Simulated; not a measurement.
# H_O (0) in a 56-atom cell of K2MoO4 (C2/m), part 2 of 2

How does the lattice of K2MoO4 (C2/m) respond to H_O at charge 0, and which states lie at the filling edge? The model is a cell of 56 host atoms with 1 O taken out and 1 H put in.

Plane-wave PAW DFT, PBEsol; relaxation and single points of a defect supercell.

So far: The starting structure; Relaxing the atoms, PBEsol.

### 3. Single point on the relaxed structure

Level of this step: plane-wave PAW DFT, PBEsol; single point of a neutral defect supercell on the structure relaxed with PBEsol.

The relaxed structure is kept and the sampling changed to a 2×2×2 shifted mesh. This run also reports how far each state near the gap is spread, and the spin density at the nuclei.

The sampling is now a 2×2×2 shifted mesh.

Input file q0_M1.point/input.yaml:

```yaml
crystal:
  checkpoint: "../q0_M1.relax.run"
  host: checkpoint
basis:
  ecutwfc: 420
  xc_grid: 2
hamiltonian:
  xc: pbesol
kpoints:
  mp_grid: { grid: [2, 2, 2], shift: [0.5, 0.5, 0.5] }
magnetization:
  spin_polarized: true
  initial_magnetization: 1
  spin_locking: { lock_magnetization: hard }
scf:
  occupations: { method: fermi_dirac, width: 0.01 }
  max_iter: 60
output:
  forces: true
  eigenvalues: true
  charged_corrections:
    epsilon: [2.71, 2.75, 2.72]
    static_epsilon: [[6.43, 0.0, -0.24], [0.0, 13.84, 0.0], [-0.24, 0.0, 5.46]]
    defect_position: [0.346946, 0.727723, 0.414362]
  eigenstates: { localisation: true }
  populations: true
  efg: {}
checkpoint:
  read: "../q0_M1.relax.run"
  write: "../q0_M1.point.run"
  compress: false
  write_wavefunctions: false
  write_every: 100000
```

On the command line:

```console
$ dft run input.yaml --threads 4 --pin off --max-ram 7536MiB --backend cpu --events-out ev --progress --plain --runs-dir out
```

Numbers of over 12 decimals in the logs are rounded to 6 here.

Log:

```text
[...]
crystal.checkpoint: the structure is that of <dir>, a `relax` run, at its step 11: its result, under pbesol at a charge of 0 e; 56 atoms read, 0 with a starting moment; crystal.structure_sha256 for this input is
Mo: output.efg is read without spin–orbit coupling, which moves field gradients at and beside such atoms by some per cent and up to a factor of two; PAW files take it under magnetization.noncollinear and magnetization.spin_orbit
[...]
Crystal: 56 atoms, lattice volume = 1005.578 Å³
Basis set: ecut = 420 eV, 19613 PW (Γ), exchange–correlation on 144×160×192 points (8 copies of the dense FFT grid, shifted against one another)
Bands: 278, of which v1, the nominal top of the filled ones, is band 222 counted from 1 (221 counted from 0)
Symmetry: 1 space group operations
[...]
k-points: 4 of 8 (time reversal used)
[...]
Stability of the state it starts from, as read at its close in the collinear treatment: not read negative (Ritz values of 1 − χ₀K, real part plus size of imaginary part, from 0.98 to 1.1, by its mixing steps under no symmetry); [...]
Starting moments: Σ|m| = 1 μB on 56 of 56 sites; this step starts from the density that it was given
[...]
iter 1 solved again at ethr=1.82e-7 eV; its pass at ethr=3.10e-3 eV (dr2=8.06e-4 eV) is discarded
[...]
SCF iter   6: F=-80873.848331 eV  HF=-80873.848331 eV  |F-HF|=6.77e-9  |Δ(HF+E_count)|=   8.29e-9  Δρ=6.63e-7 (↑6.63e-7 ↓6.37e-7)  dr2=1.82e-8  dr2_m=5.96e-10  M=1.000 μB ∫|m|=1.065 μB  ethr=2.26e-11  ⟨swp⟩=2.8  Hψ=7877  notcnv=0
SCF 1 converged in 6 iterations: F = -80873.848331 eV  dr2 = 1.82e-8
[...]
SCF converged after 6 iterations
[...]
Magnetization: 1.0000 μB (222.0000 up, 221.0000 down)
Absolute magnetization: 1.0692 μB (∫|ρ↑−ρ↓|, with the PAW one-centre terms)
[...]
Per-site moments (μB) at R_I (Å): [(-1.2914295015550396e-5, 1.091488), (7.744821183910346e-6, 1.104855), (0.000186735, 1.117138), [... 53 left out ...]
Free energy (F): -80873.848331 eV
[...]
Internal energy: -80873.848331 eV  (E = F + TS)
E sigma→0 (E₀):  -80873.848331 eV
Fermi energy:    7.266202 (↑ 7.266202, ↓ 5.686121) eV
[...]
--- Forces (eV/Å), atoms counted from 1 ---
  atom   1  K      0.00078624     0.00505150     0.00348419
  atom   2  K     -0.00302691     0.00054905     0.00107214
  [... 2 atoms left out ...]
  atom   5  K     -0.00008545     0.00054187    -0.00046576
  [... 3 atoms left out ...]
  atom   9  K      0.00080372     0.00017958    -0.00428446
  [... 4 atoms left out ...]
  atom  14  K      0.00209019    -0.00554158    -0.00408973
  [... 8 atoms left out ...]
  atom  23  Mo    -0.00507226     0.01446014    -0.00439571
  [... 5 atoms left out ...]
  atom  29  H      0.00374931    -0.00423064    -0.00435573
  [... 3 atoms left out ...]
  atom  33  O     -0.00992996    -0.00063868    -0.00380545
  [... 2 atoms left out ...]
  atom  36  O     -0.00985015    -0.00202069     0.00170146
  [... 6 atoms left out ...]
  atom  43  O      0.00557672     0.00252093     0.00397436
  [... 11 atoms left out ...]
  atom  55  O      0.00313611    -0.00914772     0.00167426
  [... 1 atom left out ...]
  max |Σ_I F_I| component: 1.98e-5 eV/Å
--- PAW observables at the nuclei: V_zz in 10²¹ V/m², potentials from the cell's mean, atoms counted from 1 ---
  atom   1  K  V_zz =    +1.817191   η = 0.9169   by run symmetry: allowed
            electrostatic potential = -2064.932427 V   contact ρ = 34665.109024 e/Å³   contact ρ_s (e/Å³): all electrons -0.001530, valence -0.001531
  [... 6 lines on atoms farther from the defect left out ...]
  atom   5  K  V_zz =    -1.653382   η = 0.2358   by run symmetry: allowed
[...]
atom   9  K  V_zz =    +1.313393   η = 0.8709   by run symmetry: allowed
[...]
atom  14  K  V_zz =    -2.019348   η = 0.9837   by run symmetry: allowed
[...]
atom  23  Mo V_zz =    +9.904403   η = 0.3171   by run symmetry: allowed
[...]
atom  29  H  V_zz =    +0.920423   η = 0.1637   by run symmetry: allowed
[...]
atom  33  O  V_zz =    -1.300432   η = 0.8351   by run symmetry: allowed
[...]
atom  36  O  V_zz =    +1.944128   η = 0.7937   by run symmetry: allowed
[...]
atom  43  O  V_zz =    +4.309061   η = 0.7292   by run symmetry: allowed
[...]
atom  55  O  V_zz =    +3.996444   η = 0.7655   by run symmetry: allowed
[...]
--- Band table (eV; the first three rows and the last of 8) ---
[...]
[... further k-points left out ...]
--- Löwdin populations: 56 sites ---
  site symbol       q [e]    m [muB]
     0      K      8.1870     0.0001
     1      K      8.1885     0.0000
  [... 2 atoms left out ...]
     4      K      8.1998     0.0008
  [... 3 atoms left out ...]
     8      K      8.1975     0.0004
  [... 4 atoms left out ...]
    13      K      8.1985     0.0025
  [... 8 atoms left out ...]
    22     Mo     12.8492     0.7215
  [... 5 atoms left out ...]
    28      H      1.2438    -0.0075
  [... 3 atoms left out ...]
    32      O      6.7171    -0.0001
  [... 2 atoms left out ...]
    35      O      6.7642     0.1366
  [... 6 atoms left out ...]
    42      O      6.7071     0.0373
  [... 11 atoms left out ...]
    54      O      6.7122     0.0429
  [... 1 atom left out ...]
  spilling = 0.005921 (of n_electrons = 443.000000)
```

Run time: 2.5 min. Hardware: 4 threads of Arm Neoverse V2, shared host; peak memory 5.4 GiB; 9.3 min of CPU time.

The column dr2 measures how far the density is from self-consistency, as an energy; F and HF (Harris–Foulkes) agree once it is small.

Under PBEsol at a 2×2×2 shifted mesh the largest force component on this structure is 0.03 eV/Å.

From eigenstates.tsv, first k-point; energies on the run's zero. The participation number counts the atoms that a state is spread over, of 56; bands count from 0.

```csv
spin,band,energy (eV),occupation,participation,largest share on,share
down,215,3.248,1.00,19.0,O56,0.10
down,216,3.273,1.00,20.0,O52,0.10
down,217,3.291,1.00,19.3,O55,0.12
down,218,3.334,1.00,14.2,O36,0.20
down,219,3.363,1.00,14.4,O43,0.18
down,220,3.564,1.00,2.9,O36,0.54
down,221,7.785,0.00,4.3,Mo23,0.44
down,222,7.863,0.00,4.5,Mo23,0.42
down,223,7.893,0.00,22.2,Mo17,0.09
down,224,8.016,0.00,16.3,Mo21,0.18
down,225,8.035,0.00,17.3,Mo21,0.15
up,216,3.245,1.00,20.0,O36,0.10
up,217,3.273,1.00,24.1,O32,0.09
up,218,3.293,1.00,20.8,O31,0.11
up,219,3.347,1.00,17.7,O49,0.09
up,220,3.514,1.00,3.1,O36,0.52
up,221,6.922,1.00,3.4,Mo23,0.49
up,222,7.617,0.00,3.4,Mo23,0.49
up,223,7.885,0.00,20.3,Mo19,0.10
up,224,8.010,0.00,18.6,Mo22,0.12
up,225,8.029,0.00,16.1,Mo21,0.17
up,226,8.039,0.00,15.4,Mo19,0.16
```

Under PBEsol at the first k-point of a 2×2×2 shifted mesh, the highest filled state is spin up, spread over 3 of 56 atoms, and the lowest empty one, 0.70 eV above it, is spin up, spread over 3 of 56 atoms.

Valence electrons by atom (Löwdin), nearest atoms first, with the excess over far atoms of the same element, which can also hold differences between inequivalent host sites (the log counts sites from 0):

```csv
atom,distance from the centre (Å),electrons,excess
H29,0.30,1.244,-
Mo23,1.85,12.849,0.387
O55,2.78,6.712,0.005
K9,2.81,8.197,0.008
O43,2.84,6.707,0.000
K1,2.88,8.187,-0.002
K5,2.96,8.200,0.011
O36,2.97,6.764,0.057
```

The largest moments in the atoms' spheres: Mo23 0.30, O36 0.09, O55 0.03, O43 0.03, H29 0.01, K14 0.00 μB.

Isotropic hyperfine couplings from the contact spin densities (Fermi contact term with core polarisation, no dipolar part), the largest:

```csv
atom,isotope,distance from the centre (Å),contact spin density (e/Å³),A (MHz)
Mo23,95Mo,1.85,1.05,-45.4
H29,1H,0.30,-0.0236,-15.6
O55,17O,2.78,0.0236,-2.1
O25,17O,3.10,0.0199,-1.8
O36,17O,2.97,0.0196,-1.8
O43,17O,2.84,0.0165,-1.5
K4,39K,4.99,0.0358,1.1
K6,39K,4.39,0.0309,1.0
O38,17O,3.20,0.0105,-0.9
K11,39K,4.64,0.0228,0.7
```

### 4. A twin run

The first relaxation is repeated from another random start, with a change in its input.

Input file q0_M1.try0/input.yaml:

```yaml
crystal:
  lattice:
    - [-3.24276049, 6.0559037, 6.76040207]
    - [9.04886798, 0.0, 6.73828767]
    - [12.29162847, 6.0559037, -0.0221144]
  atoms:
    - { symbol: K, position: [0.13761593, 0.62723073, 0.36238407] }
    - { symbol: K, position: [0.13761593, 0.62723073, 0.86238407] }
[... 2 atom lines left out ...]
    - { symbol: K, position: [0.36238407, 0.87276927, 0.13761593] }
[... 3 atom lines left out ...]
    - { symbol: K, position: [0.20372179, 0.04731594, 0.29627821] }
[... 4 atom lines left out ...]
    - { symbol: K, position: [0.29627821, 0.45268406, 0.70372179] }
[... 8 atom lines left out ...]
    - { symbol: Mo, position: [0.52495286, 0.70058169, 0.47504714] }
[... 1 atom line left out ...]
    - { symbol: O, position: [0.41436176, 0.51096924, 0.34694589] }
[... 3 atom lines left out ...]
    - { symbol: H, position: [0.34694589, 0.72772311, 0.41436176] }
[... 3 atom lines left out ...]
    - { symbol: O, position: [0.08563824, 0.98903076, 0.15305411] }
[... 2 atom lines left out ...]
    - { symbol: O, position: [0.58563824, 0.48903076, 0.65305411] }
[... 1 atom line left out ...]
    - { symbol: O, position: [0.15305411, 0.77227689, 0.58563824] }
[... 4 atom lines left out ...]
    - { symbol: O, position: [0.63656592, 0.72467252, 0.36343408] }
[... 11 atom lines left out ...]
    - { symbol: O, position: [0.52465201, 0.85760072, 0.47534799] }
    - { symbol: O, position: [0.52465201, 0.85760072, 0.97534799] }
  host:
    repeats: [1, 1, 1]
    atoms:
      - { symbol: K, position: [0.13761593, 0.62723073, 0.36238407] }
      - { symbol: K, position: [0.13761593, 0.62723073, 0.86238407] }
      # ... 54 more atoms of the perfect host
basis:
  ecutwfc: 420
  xc_grid: 2
hamiltonian:
  xc: pbesol
kpoints:
  mp_grid: { grid: [1, 1, 1], shift: [0.25, 0.25, 0.25] }
magnetization:
  spin_polarized: true
  initial_magnetization: 3
  spin_locking: { lock_magnetization: hard }
scf:
  occupations: { method: fixed }
  max_iter: 60
output:
  forces: true
  charged_corrections:
    epsilon: [2.71, 2.75, 2.72]
    static_epsilon: [[6.43, 0.0, -0.24], [0.0, 13.84, 0.0], [-0.24, 0.0, 5.46]]
    defect_position: [0.346946, 0.727723, 0.414362]
relax:
  f_tol: 0.02
  max_steps: 40
  random_displacement: { amplitude: 0.05, seed: 4130 }
```

Log:

```text
[...]
Crystal: 56 atoms, lattice volume = 1005.578 Å³
Basis set: ecut = 420 eV, 19613 PW (Γ), exchange–correlation on 144×160×192 points (8 copies of the dense FFT grid, shifted against one another)
Bands: 279, of which v1, the nominal top of the filled ones, is band 222 counted from 1 (221 counted from 0)
Symmetry: 1 space group operations
k-points: 1
[...]
Starting moments: Σ|m| = 3 μB on 56 of 56 sites
[...]
SCF iter   1: F=—  HF=-80926.162456 eV  |F-HF|=—  |Δ(HF+E_count)|=         —  Δρ=5.00e-2 (↑4.78e-2 ↓5.00e-2)  dr2=2.14e2  dr2_m=4.44e-1  M=3.000 μB ∫|m|=3.041 μB  β_m=0.30  ethr=3.10e-3  ⟨swp⟩=5.0  Hψ=1652  notcnv=0  defer=108
[...]
SCF iter  26: F=-80868.482765 eV  HF=-80868.482767 eV  |F-HF|=1.85e-6  |Δ(HF+E_count)|=   9.37e-7  Δρ=1.08e-5 (↑4.95e-6 ↓1.08e-5)  dr2=2.42e-6  dr2_m=2.95e-7  M=3.000 μB ∫|m|=3.086 μB  ethr=2.26e-9  ⟨swp⟩=3.0  Hψ=1448  notcnv=0
SCF 1 converged in 26 iterations: F = -80868.482765 eV  dr2 = 2.42e-6
[...]
relax step   1: F+E_penalty+E_count = -80868.48276482 eV  Δ(F+E_penalty+E_count) = +0.000e0 eV  max|allowed force component| = 3.458e0 eV/Å  Δτ_max = 0.0000 Å  (26 SCF iters, dr2 threshold 1.00e-5 eV, accepted)
[...]
relax step   2: F+E_penalty+E_count = -80869.69421453 eV  Δ(F+E_penalty+E_count) = -1.211e0 eV  max|allowed force component| = 1.307e0 eV/Å  Δτ_max = 0.1938 Å  (11 SCF iters, dr2 threshold 1.00e-4 eV, accepted)
[...]
relax step   5: F+E_penalty+E_count = -80870.02261185 eV  Δ(F+E_penalty+E_count) = -1.545e-2 eV  max|allowed force component| = 1.631e-1 eV/Å  Δτ_max = 0.0579 Å  (10 SCF iters, dr2 threshold 1.18e-5 eV, accepted)
[...]
relax step  10: F+E_penalty+E_count = -80870.04363394 eV  Δ(F+E_penalty+E_count) = -2.240e-3 eV  max|allowed force component| = 2.558e-1 eV/Å  Δτ_max = 0.1393 Å  (10 SCF iters, dr2 threshold 2.07e-5 eV, accepted)
[...]
relax step  15: F+E_penalty+E_count = -80870.08168267 eV  Δ(F+E_penalty+E_count) = -7.152e-4 eV  max|allowed force component| = 2.762e-2 eV/Å  Δτ_max = 0.0246 Å  (9 SCF iters, accepted)
[...]
relax step  17: F+E_penalty+E_count = -80870.08242955 eV  Δ(F+E_penalty+E_count) = -1.637e-4 eV  max|allowed force component| = 8.296e-3 eV/Å  Δτ_max = 0.0095 Å  (9 SCF iters, accepted)
NSCF: frozen V_eff on 1 k-points
[...]
SCF converged after 9 iterations
[...]
Magnetization: 3.0000 μB (223.0000 up, 220.0000 down)
Absolute magnetization: 3.0878 μB (∫|ρ↑−ρ↓|, with the PAW one-centre terms)
[...]
Per-site moments (μB) at R_I (Å): [(7.242326622046982e-5, 1.095247), (3.957313767587022e-5, 1.099174), (0.000576034, 1.112847), [... 53 left out ...]
Free energy (F): -80870.082430 eV
[...]
Internal energy: -80870.082430 eV  (E = F + TS)
E sigma→0 (E₀):  -80870.082430 eV
Fermi energy:    5.830099 (↑ 7.443788, ↓ 3.726532) eV
[...]
--- Forces (eV/Å), atoms counted from 1 ---
  atom   1  K      0.00030158     0.00094852    -0.00030586
  atom   2  K      0.00007895     0.00095587    -0.00019412
  [... 2 atoms left out ...]
  atom   5  K     -0.00032759    -0.00028458     0.00047858
  [... 3 atoms left out ...]
  atom   9  K      0.00048650    -0.00048074    -0.00043669
  [... 4 atoms left out ...]
  atom  14  K      0.00119547     0.00095198    -0.00205939
  [... 8 atoms left out ...]
  atom  23  Mo    -0.00343250     0.00441544     0.00054651
  [... 5 atoms left out ...]
  atom  29  H     -0.00176958    -0.00361621     0.00166109
  [... 3 atoms left out ...]
  atom  33  O     -0.00033261    -0.00203425     0.00043308
  [... 2 atoms left out ...]
  atom  36  O      0.00002999    -0.00263704     0.00758709
  [... 6 atoms left out ...]
  atom  43  O      0.00261398     0.00128757    -0.00550415
[...]
atom  55  O      0.00184500    -0.00068843    -0.00184645
  [... 1 atom left out ...]
  max |Σ_I F_I| component: 1.56e-5 eV/Å
--- Band table (eV) ---
[...]
--- Relaxed structure (17 steps of the walk, 17 accepted, 0 SCFs on fresh bases) ---
  F+E_penalty+E_count = -80870.08242955 eV   max|allowed force component| = 8.296e-3 eV/Å
  atoms:
    - { symbol: K, position: [0.131200, 0.626654, 0.360738] }
    - { symbol: K, position: [0.138716, 0.628427, 0.860956] }
[...]
- { symbol: K, position: [0.371366, 0.875352, 0.133584] }
[...]
- { symbol: K, position: [0.220016, 0.041202, 0.304310] }
[...]
- { symbol: K, position: [0.301633, 0.445109, 0.712418] }
[...]
- { symbol: Mo, position: [0.529196, 0.699733, 0.463557] }
[...]
- { symbol: H, position: [0.348910, 0.700551, 0.445268] }
    [... 3 atoms left out ...]
    - { symbol: O, position: [0.100436, 0.985384, 0.159610] }
    [... 2 atoms left out ...]
    - { symbol: O, position: [0.578539, 0.456957, 0.656074] }
    [... 6 atoms left out ...]
    - { symbol: O, position: [0.615468, 0.755417, 0.324056] }
    [... 11 atoms left out ...]
    - { symbol: O, position: [0.507221, 0.861562, 0.467493] }
    [... 1 atom left out ...]
```

Wall time 8.2 min (4 threads); peak memory 3 GiB.

The change under test: higher spin. Keys that steer the run, such as step limits, occupations and the start, can differ too, as the input shows.

The steps of the relaxation:

```csv
step,energy less that of the first step (eV),largest force component (eV/Å)
1,0.0000,3.4582
2,-1.2115,1.3072
3,-1.4745,0.4389
4,-1.5244,0.3238
5,-1.5398,0.1631
6,-1.5466,0.0798
7,-1.5507,0.0807
8,-1.5537,0.1318
9,-1.5586,0.1437
10,-1.5609,0.2558
11,-1.5751,0.2234
12,-1.5899,0.1172
13,-1.5945,0.1256
14,-1.5982,0.0491
15,-1.5989,0.0276
16,-1.5995,0.0249
17,-1.5997,0.0083
```

The atoms that moved most (Å, from the sites as typed, ahead of the random displacement, the mean shift of all atoms taken out):

```csv
atom,dx,dy,dz,length
O40,0.379,-0.075,0.149,0.414
O43,-0.134,-0.367,0.064,0.396
O36,-0.226,-0.026,-0.265,0.350
O50,0.129,0.239,0.130,0.301
H29,0.131,0.198,-0.172,0.293
O46,0.068,-0.191,-0.056,0.210
K4,0.057,0.178,-0.049,0.193
O55,-0.001,-0.154,-0.092,0.180
```

With the change (higher spin) the relaxation ends 3.762 eV above the first.

From the caveats of place-levels on the PBEsol run of this state at a 2×2×2 shifted mesh, each cut to its opening words:

- charge 0 (1 μB): its displacements don't fall off away from the defect: farther atoms stand 0.051 Å off the host's places

The relaxation ends 29 meV an atom lower than the displaced start, with a largest force component of 0.0083 eV/Å.

### 5. Outcome

| Quantity | Value |
| --- | --- |
| charge | 0 |
| total moment | 1.00 μB, locked in the input |
| energy gained in the first finished relaxation of this state as set up | 1.34 eV, from the randomly displaced start |
| largest displacement from the ideal sites | 0.30 Å |
| neighbours of H29 | Mo 1.75, O 2.64, O 2.67, K 2.69, K 2.79, O 2.98, O 3.03 Å |
| move of H29 off its site | 0.30 Å |
| highest filled state at the first k-point | spin up, spread over 3 of 56 atoms |
| lowest empty state at the first k-point | 0.70 eV above it, spin up, spread over 3 of 56 atoms |
| largest contact hyperfine coupling | -45 MHz (95Mo, Mo23) |

What this shows: At charge 0 the cell relaxes by 1.34 eV from its start (a figure that depends in part on that start) in its first finished relaxation; after the last one (PBEsol) atoms stand up to 0.30 Å from the ideal sites; at the first k-point the highest filled state is spread over 3 of 56 atoms and the lowest empty one lies 0.70 eV above it. place-levels (PBEsol) holds charge 0 at 1 μB, and puts (+1/0) at 3.00 eV and (0/−1) at 4.38 eV above the valence top, with a gap of 4.33 eV. The energy fell by 1.336 eV from the randomly displaced start; against the sites as typed, H29 ends farthest off, by 0.30 Å, once the mean shift is taken out. With the change (higher spin) the relaxation ends 3.762 eV above the first. Keep in mind: PBEsol makes the gap too small and tends to spread out bound carriers.

[Logs are printed without paths, hosts, clocks, repeated set-up lines and the standing remarks that a program may print on its own settings, such as how far it seeks lower states.]

[Hosts, paths, dates, database ids (printed as entryN), source tags and the programs' standing remarks are cut or masked in the printed files.]

[A defect's name tells the site on which it was built; relaxed atoms can leave that site.]

[For some hosts the program warned that the k-mesh of the response run may be too coarse for force constants and the static dielectric constant; such warnings are not shown here.]
